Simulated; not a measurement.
In doubt: one-shot GW on d or f shells is unsure, so the values of those runs are not to be relied on.

Related calculations, starting from GaCuSe2 (I-42d).

```cif
data_structure
_symmetry_space_group_name_H-M 'P 1'
_symmetry_Int_Tables_number 1
_cell_length_a 6.7956
_cell_length_b 6.7956
_cell_length_c 6.7956
_cell_angle_alpha 131.158
_cell_angle_beta 131.158
_cell_angle_gamma 71.562
_cell_volume 174.07
loop_
_atom_site_label
_atom_site_type_symbol
_atom_site_fract_x
_atom_site_fract_y
_atom_site_fract_z
_atom_site_occupancy
Ga1 Ga 0.50000 0.50000 0.00000 1
Ga2 Ga 0.25000 0.75000 0.50000 1
Cu3 Cu 0.00000 0.00000 0.00000 1
Cu4 Cu 0.75000 0.25000 0.50000 1
Se5 Se 0.37500 0.37562 0.50062 1
Se6 Se 0.62438 0.12500 0.99938 1
Se7 Se 0.87500 0.87438 0.49938 1
Se8 Se 0.12562 0.62500 0.00062 1
```

The cell and positions come from the Crystallography Open Database and are kept as given unless a step says otherwise.

Gaps on one mesh (4×4×4 mesh, 726 empty bands, screening to 150 eV, PAW set soft_1 files) as the start is changed. Program: an electronic-structure code.

```
           run  U (eV)  start gap (eV)  G0W0 gap (eV)
           PBE       0           0.232          0.694
 PBE+U(Cu-d,5)       5           0.745          1.225
PBE+U(Cu-d,10)      10           1.015          1.632
```

Question: Fit the last column against U by a straight line and predict the withheld run, PBE+U(Cu-d,8) (U = 8). How good is the prediction?

Least squares: the means are x = 5 and y = 1.184 eV; Σ(x − x̄)(y − ȳ) = 4.691 and Σ(x − x̄)² = 50, so the slope is 0.09383.

G0W0: 0.715 +0.0938 x eV, with an r.m.s. residual of 0.029 eV. It predicts 1.465 eV; the run gave 1.489 eV, a miss of +0.024 eV, 3 % of the range of the series. The prediction is good.

The slopes are 0.078 (start) and 0.094 (G0W0) eV per unit.

Limits: not at the basis limit; mesh may overstate the screening; d shell near the gap, gap tends to lie low; no spin-orbit coupling; coarse k mesh.

Wall times in the study that this comes from, which may hold more runs than are used here (G0W0, GaCuSe2, 8 atoms, k-mesh 4×4×4, cutoff 420 eV, 726 empty bands, screening cutoff 150 eV, contour deformation), all on 1 × NVIDIA H100 80GB HBM3 (shared by up to 6 runs) with 2 threads of AMD EPYC 7R13 (Zen 3), shared host:

| level | runs | wall time |
| --- | --- | --- |
| PBE | 1 | 2.2 min |
| PBE+U | 3 | 77 s to 2.7 min each |

[Paths, hosts, dates, memory and timing lines, banners, echoed tables and standing remarks are left out of the program output.]

[Logs are printed without paths, hosts, clocks, repeated set-up lines and the standing remarks that a program may print on its own settings, such as how far it seeks lower states.]

[Runs of the session that timed out or met a known fault of the program may be left out.]

[Cells called generated may have been cut or substituted from an entry of the Crystallography Open Database or the Materials Project.]

[Hosts, paths, dates, database ids (printed as entryN), source tags and the programs' standing remarks are cut or masked in the printed files.]
